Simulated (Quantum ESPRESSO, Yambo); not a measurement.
Related calculations, starting from WS2 (Tungstenite).

It takes space group P6_3/mmc (No. 194, hexagonal). The conventional cell has a = 3.153 Å, b = 3.153 Å, c = 12.323 Å, α = 90.00°, β = 90.00°, γ = 120.00°. W has 6 S at 2.40 Å nearest. Nearest to S lie 3 W at 2.40 Å. Farther neighbours and most contacts between anions are not listed.

```
W S
1.0
     3.15320    0.00000    0.00000
    -1.57660    2.73075    0.00000
     0.00000    0.00000   12.32300
W S
2 4
Direct
  0.33333 0.66667 0.25000
  0.66667 0.33333 0.75000
  0.33333 0.66667 0.62250
  0.66667 0.33333 0.12250
  0.33333 0.66667 0.87750
  0.66667 0.33333 0.37750
```

The cell and positions come from the Crystallography Open Database and are kept as given unless a step says otherwise. Spin-orbit coupling is left out unless a run names it.

G0W0 on PBE (6×6×2 mesh, Godby-Needs plasmon pole) with the bands raised and the other setting held. Program: Yambo 5.3.0.

| run | 1000 / bands | G0W0 gap (eV) |
| --- | --- | --- |
| 342 bands, screening to 95.2 eV | 2.924 | 1.354 |
| 173 bands, screening to 95.2 eV | 5.78 | 1.339 |
| 106 bands, screening to 95.2 eV | 9.434 | 1.336 |
| 65 bands, screening to 95.2 eV | 15.38 | 1.336 |
| 44 bands, screening to 95.2 eV | 22.73 | 1.386 |

Question: Fit the values against 1000 / bands by a straight line and predict the withheld run, 252 bands, screening to 95.2 eV (1000 / bands = 3.968). How good is the prediction?

Least squares: the means are x = 11.25 and y = 1.350 eV; Σ(x − x̄)(y − ȳ) = 0.4025 and Σ(x − x̄)² = 251.4, so the slope is 0.001601.

G0W0: 1.332 +0.00160 x eV, with an r.m.s. residual of 0.015 eV. It predicts 1.339 eV; the run gave 1.349 eV, a miss of +0.010 eV, 20 % of the range of the series. The form is too simple for this series: the cheapest rung is not yet where the law holds.

With all rows in place the slope between neighbours lies between -0.005437 and +0.006766, so the series is no line and its intercept is not to be trusted.

Bands and cutoff are coupled, so one setting never gives the basis limit.

Limits: not at the basis limit; no spin-orbit coupling; coarse k mesh.

Measured cost of this study's runs, whether or not they are used above (PBE, WS2, 6 atoms, k-mesh 6×6×2, cutoff 62 Ry), on shared hosts:

| program | run | bands | hardware | wall time |
| --- | --- | --- | --- | --- |
| Quantum ESPRESSO's pw.x | SCF | – | 8 MPI ranks of Arm Neoverse V2 | 9.9 s |
| Quantum ESPRESSO's pw.x | states at fixed density | 342 | 8 MPI ranks of Arm Neoverse V2 | 66 s |

Each time is that of one step. Some steps read the files of earlier runs, which need not all be listed here.

[Paths, hosts, dates, memory and timing lines, banners, echoed tables and standing remarks are left out of the program output.]

[Logs are printed without paths, hosts, clocks, repeated set-up lines and the standing remarks that a program may print on its own settings, such as how far it seeks lower states.]

[Runs of the session that timed out or met a known fault of the program may be left out.]

[Hosts, paths, dates, database ids (printed as entryN), source tags and the programs' standing remarks are cut or masked in the printed files.]

[This study's Quantum ESPRESSO runs used version 7.5.]
